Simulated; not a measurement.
# Angle-resolved view of bilayer T-NiO2, part 4 of 4

How far below the vacuum do the levels of bilayer T-NiO2 lie, and where along the normal do they sit?

DFT, LDA+U, plane-wave PAW, default files, scalar-relativistic.

So far. Step 2 (The crystal that the slab is cut from): The starting moments died away, so the state found is non-magnetic. Step 4 (Layer-resolved bands, DOS and potential): The largest force component on a free atom is 0.081 eV/Å. The relaxation held a dispersion term that this run leaves out, so the two needn't agree; the term doesn't enter the levels. The starting moments died away, so the state found is non-magnetic.

**5. Core levels by total-energy differences**

System of this step: NiO2. The cell holds 24 atoms: 16 O and 8 Ni. Its edges and angles: a = 5.598 Å, b = 5.598 Å, c = 21.521 Å, α = 90.0°, β = 90.0°, γ = 120.0°. It derives from NiO2. How the cell was made: sheets cut from a layered crystal; 2 sheets. Regions: L1, 4 atoms (4 O); L2, 4 atoms (4 Ni); L3, 4 atoms (4 O); mid, 4 atoms (4 O); rest, 8 atoms (4 Ni and 4 O). Vacuum lies along c.

Core levels are what XPS measures. Each chosen atom gets a core hole in a self-consistent pass of its own, in a cell repeated 2×2×1 to part the hole from its images.

File input.yaml:

```yaml
crystal:
  lattice:
    - [5.5975637303, 6.0e-10, 0.0]
    - [-2.7987818656, 4.8476323895, 0.0]
    - [0.0, 0.0, 21.5213617013]
  atoms:
    - { symbol: O, position: [0.3333333333, 0.1666666667, 0.6337876934] }
    - { symbol: O, position: [0.3333333333, 0.6666666667, 0.6337876934] }
    - { symbol: O, position: [0.8333333333, 0.1666666667, 0.6337876934] }
    - { symbol: O, position: [0.8333333333, 0.6666666667, 0.6337876934] }
    - { symbol: Ni, position: [0.0, 0.0, 0.5914280881], spin: 1.0 }
    - { symbol: Ni, position: [0.0, 0.5, 0.5914280881], spin: 1.0 }
    - { symbol: Ni, position: [0.5, 0.0, 0.5914280881], spin: 1.0 }
    - { symbol: Ni, position: [0.5, 0.5, 0.5914280881], spin: 1.0 }
    - { symbol: O, position: [0.1666666667, 0.3333333333, 0.5492516498] }
    - { symbol: O, position: [0.1666666667, 0.8333333333, 0.5492516498] }
    - { symbol: O, position: [0.6666666667, 0.3333333333, 0.5492516498] }
    - { symbol: O, position: [0.6666666667, 0.8333333333, 0.5492516498] }
    - { symbol: O, position: [0.3333333333, 0.1666666667, 0.4507483502] }
    - { symbol: O, position: [0.3333333333, 0.6666666667, 0.4507483502] }
    - { symbol: O, position: [0.8333333333, 0.1666666667, 0.4507483502] }
    - { symbol: O, position: [0.8333333333, 0.6666666667, 0.4507483502] }
    - { symbol: Ni, position: [0.0, 0.0, 0.4085719119], spin: 1.0 }
    - { symbol: Ni, position: [0.0, 0.5, 0.4085719119], spin: 1.0 }
    - { symbol: Ni, position: [0.5, 0.0, 0.4085719119], spin: 1.0 }
    - { symbol: Ni, position: [0.5, 0.5, 0.4085719119], spin: 1.0 }
    - { symbol: O, position: [0.1666666667, 0.3333333333, 0.3662123066] }
    - { symbol: O, position: [0.1666666667, 0.8333333333, 0.3662123066] }
    - { symbol: O, position: [0.6666666667, 0.3333333333, 0.3662123066] }
    - { symbol: O, position: [0.6666666667, 0.8333333333, 0.3662123066] }
magnetization:
  spin_polarized: true
kpoints:
  mp_grid: { grid: [6, 6, 1] }
scf:
  occupations: { method: fermi_dirac, width: 0.02 }
  n_extra_bands: 8
hamiltonian:
  xc: lda
  pseudopotentials: { kind: paw }
  hubbard: [{ species: Ni, l: d, u_eff: 6.2 }]
output:
  forces: true
  write_potential: true
  volumetric_format: []
  core_levels: { shells: { Ni: "2p", O: "1s" }, counted_from: conduction_bottom }
```

Command:

```console
> dft run input.yaml --threads 4 --pin off --max-ram 12288MiB --backend cpu --events-out ev --progress --plain --runs-dir out
```

Numbers of over 12 decimals in the logs are rounded to 6 here.

Log:

```text
Warning: the band count 128 (scf.n_extra_bands) hosts the net moment |M| = 8.0000 μB (N_el = 240) but caps the reachable moment at 2·n_bands − N_el = 16.0000 μB, below the 149 bands that the automatic rule leaves for it — a moment growing past the seed, or the majority channel's smearing tail, pins there with fewer empty majority states than that count leaves; raise or omit scf.n_extra_bands unless the cap is intended
O: projections on atomic orbitals take those of the free atom [He] 2s2 2p4, of charge +0.00 (hamiltonian.pseudopotentials.projection_atoms); the dataset's partial waves leave at most 1.9e-8 of an orbital's norm unspanned inside its sphere
Ni: projections on atomic orbitals take those of the free atom [Ne] 3s2 3p6 3d8 4s2, of charge +0.00 (hamiltonian.pseudopotentials.projection_atoms); the dataset's partial waves leave at most 1.6e-6 of an orbital's norm unspanned inside its sphere
scf.n_extra_bands = 8 over 120 filled bands (N_el = 240.0): the run solves 128 bands
Engine: dft, aarch64-unknown-linux-gnu
Pseudopotentials: kind: paw
Pseudopotential: O, paw, valence charge 6, recommended cutoff 420 eV (normal), O.paw
Pseudopotential: Ni, paw, valence charge 18, recommended cutoff 420 eV (normal), Ni.paw
Functional definition: SPW92
  exchange = slater_x
  correlation = pw_c
Crystal: 24 atoms, lattice volume = 583.981 Å³
Basis set: ecut = 420 eV, 11495 PW (Γ)
Bands: 128, of which v1, the nominal top of the filled ones, is band 120 counted from 1 (119 counted from 0)
Symmetry: 48 space group operations
Space group: P-3m1 (ITA 164), of the structure as read, at distance tolerance 8.4e-5 Å
Magnetic group: BNS 164.85 (UNI 1315), of the structure as read, at distance tolerance 8.4e-5 Å
k-points: 7 of 36
Non-local potential: O, projectors of the file, l = 0: 2, l = 1: 2, l = 2: 1
Non-local potential: Ni, projectors of the file, l = 0: 3, l = 1: 2, l = 2: 3, l = 3: 1
PAW form: soft (Blöchl's): semilocal exchange-correlation on the pseudo side does not see the compensation charge
PAW frozen core: O, regenerated for the run's functional, and the local potential with it (the file was generated under x = pbe(κ = 0.804, μ = 0.219515), c = pbe(β = 0.066725))
PAW frozen core: Ni, regenerated for the run's functional, and the local potential with it (the file was generated under x = pbe(κ = 0.804, μ = 0.219515), c = pbe(β = 0.066725))
PAW one-centre angular grid: O, 110 points (default); XC on 64 Gauss nodes
PAW one-centre angular grid: Ni, 590 points (default); XC on 64 Gauss nodes
Initial density: superposition of atomic densities (neutral atoms: chi_scale 0, normalization atom)
Starting moments: Σ|m| = 8 μB on 8 of 24 sites
Initial wavefunctions: pseudopotential atomic-orbital guess
[...]
E_ewald      = 128458.319019
  E_core_change = 5.023707  (= ΣΔE_core)
  E_smearing   = -0.000000  (= −TS)
  E_closure    = -0.000000  (closes the sum)
  Σ components = -55021.757980   (vs F -55021.757980, Δ=0.00e0)
--- Forces (eV/Å), atoms counted from 1 ---
  atom   1  O      0.00000000    -0.00000000     0.03632726
  atom   2  O      0.00000000     0.00000000     0.03632726
  atom   3  O      0.00000000     0.00000000     0.03632726
  atom   4  O      0.00000000    -0.00000000     0.03632726
  atom   5  Ni    -0.00000000     0.00000000     0.08066580
  atom   6  Ni    -0.00000000     0.00000000     0.08066580
  atom   7  Ni    -0.00000000     0.00000000     0.08066580
  atom   8  Ni    -0.00000000     0.00000000     0.08066580
[...]
atom  21  O      0.00000000    -0.00000000    -0.03632726
  atom  22  O     -0.00000000     0.00000000    -0.03632726
  atom  23  O      0.00000000     0.00000000    -0.03632726
  atom  24  O     -0.00000000     0.00000000    -0.03632726
  max |Σ_I F_I| component: 1.92e-17 eV/Å
--- Band table (eV; the first three rows and the last of 14) ---
  k-point 0 ↑: bands = [... 116 lower, -2.9698, -2.8706, -2.8706, -2.1882, -0.2535, -0.2535, -0.2535, -0.1886, ... 4 higher]
  k-point 1 ↑: bands = [... 116 lower, -2.8764, -2.8761, -2.8534, -2.0563, -0.4550, -0.3309, -0.3309, -0.1779, ... 4 higher]
  k-point 2 ↑: bands = [... 116 lower, -2.8566, -2.7733, -2.4927, -2.0233, -0.7680, -0.4299, -0.4299, -0.2894, ... 4 higher]
  k-point 6 ↓: bands = [... 116 lower, -2.6378, -2.2760, -2.2760, -2.2760, -0.5728, -0.5728, -0.5728, -0.4217, ... 4 higher]
Occupation matrices written to <dir>
--- Core levels from the conduction bottom, as differences alone (as output.core_levels.counted_from types it; a hole's nearest image at 5.6 Å) ---
  atom         alike  shell      binding/eV   shift/eV difference/eV images/eV   SCF
  O 0              8     1s               –          –             –         –     –
  Ni 4             8     2p               –     +0.000       855.696         –    49
  O 8              8     1s               –     +0.000       523.750         –    54
  the dataset of O with a 1s hole: scattering error 0.001 eV (0.001 eV in the local channel); free atom: scalar-relativistic, large and small components
  the dataset of Ni with a 2p hole: scattering error 0.002 eV; free atom: scalar-relativistic, large and small components
  the two lines of Ni's 2p: 2p1/2 +11.402 eV and 2p3/2 -5.701 eV off its levels, 1 : 2 in strength
  O 0 1s: not solved: the cell with the hole has a total moment of 1.0 μ_B and an absolute one of 3.6, the run without it 0.0 and 0.0, a larger change than a hole causes, so the two cells are in unlike states. Fix: type the starting moments and occupations of the run's own state, unless the hole started from it, as in most collinear magnets
  Ni 4 2p: filled_band_counts_differ_across_k_points
  O 8 1s: filled_band_counts_differ_across_k_points
Error: core levels: 1 of 3 not solved. The first is O 0 1s: the cell with the hole has a total moment of 1.0 μ_B and an absolute one of 3.6, the run without it 0.0 and 0.0, a larger change than a hole causes, so the two cells are in unlike states. Fix: type the starting moments and occupations of the run's own state, unless the hole started from it, as in most collinear magnets
[key lines of the parts left out:]
SCF converged after 22 iterations
Magnetization: 0.0000 μB (120.0000 up, 120.0000 down)
Free energy (F): -55021.757980 eV
Fermi energy:    -1.386619 eV
```

The job ended after 7.9 min (4 threads of Arm Neoverse V2, shared host; peak memory 2.4 GiB).

The run ended with an error after its SCF loop had closed; no result of it is taken.

The program's message: “Error: core levels: 1 of 3 not solved. The first is O 0 1s: the cell with the hole has a total moment of 1.0 μ_B and an absolute one of 3.6, the run without it 0.0 and 0.0, a larger change than a hole …”

**6. What came out**

| Item | Value |
| --- | --- |
| ionisation potential | 8.48 eV |
| electron affinity (Kohn–Sham) | 7.33 eV |

The valence top of bilayer T-NiO2 lies 8.48 eV below the vacuum and the lowest empty level 7.33 eV. At 21.2 eV the valence spectrum has its highest listed peaks within 10.8 eV at 1.0 eV (O 2p), 1.6 eV (O 2p), 4.6 eV (O 2p) and 6.8 eV (O 2p). At 1486.7 eV the valence spectrum has its highest listed peaks within 13 eV at 1.7 eV (Ni 3d), 4.3 eV (Ni 3d), 4.7 eV (Ni 3d), 5.7 eV (Ni 3d) and 6.8 eV (Ni 3d), and the deeper O 2s line at 17.0 eV is higher still. The shell named is the one with most of the intensity, cross sections included, not always the one with most states there. In the main run, from 1486.7 eV towards hard X-rays the O 2s share grows by 32 points, as its cross section falls more slowly with photon energy than those of the shells it gains on. The structure comes from a computed Materials Project entry, not from a measurement. The in-plane lattice is the parent's, not this functional's own, and band edges are sensitive to such strain. Where the k-mesh misses a band edge that the path finds, ionisation potential and affinity are moved to the path's edges (step: bands). The affinity uses the Kohn–Sham gap, which is too small, so the true affinity is lower and the true ionisation potential usually higher.

[Logs are printed without paths, hosts, clocks, repeated set-up lines and the standing remarks that a program may print on its own settings, such as how far it seeks lower states.]

[Hosts, paths, dates, database ids (printed as entryN), source tags and the programs' standing remarks are cut or masked in the printed files.]

[Maps of the electrostatic potential energy from the program leave out the sawtooth potential of an applied field or a dipole correction, so their vacuum need not be flat; work functions include it.]
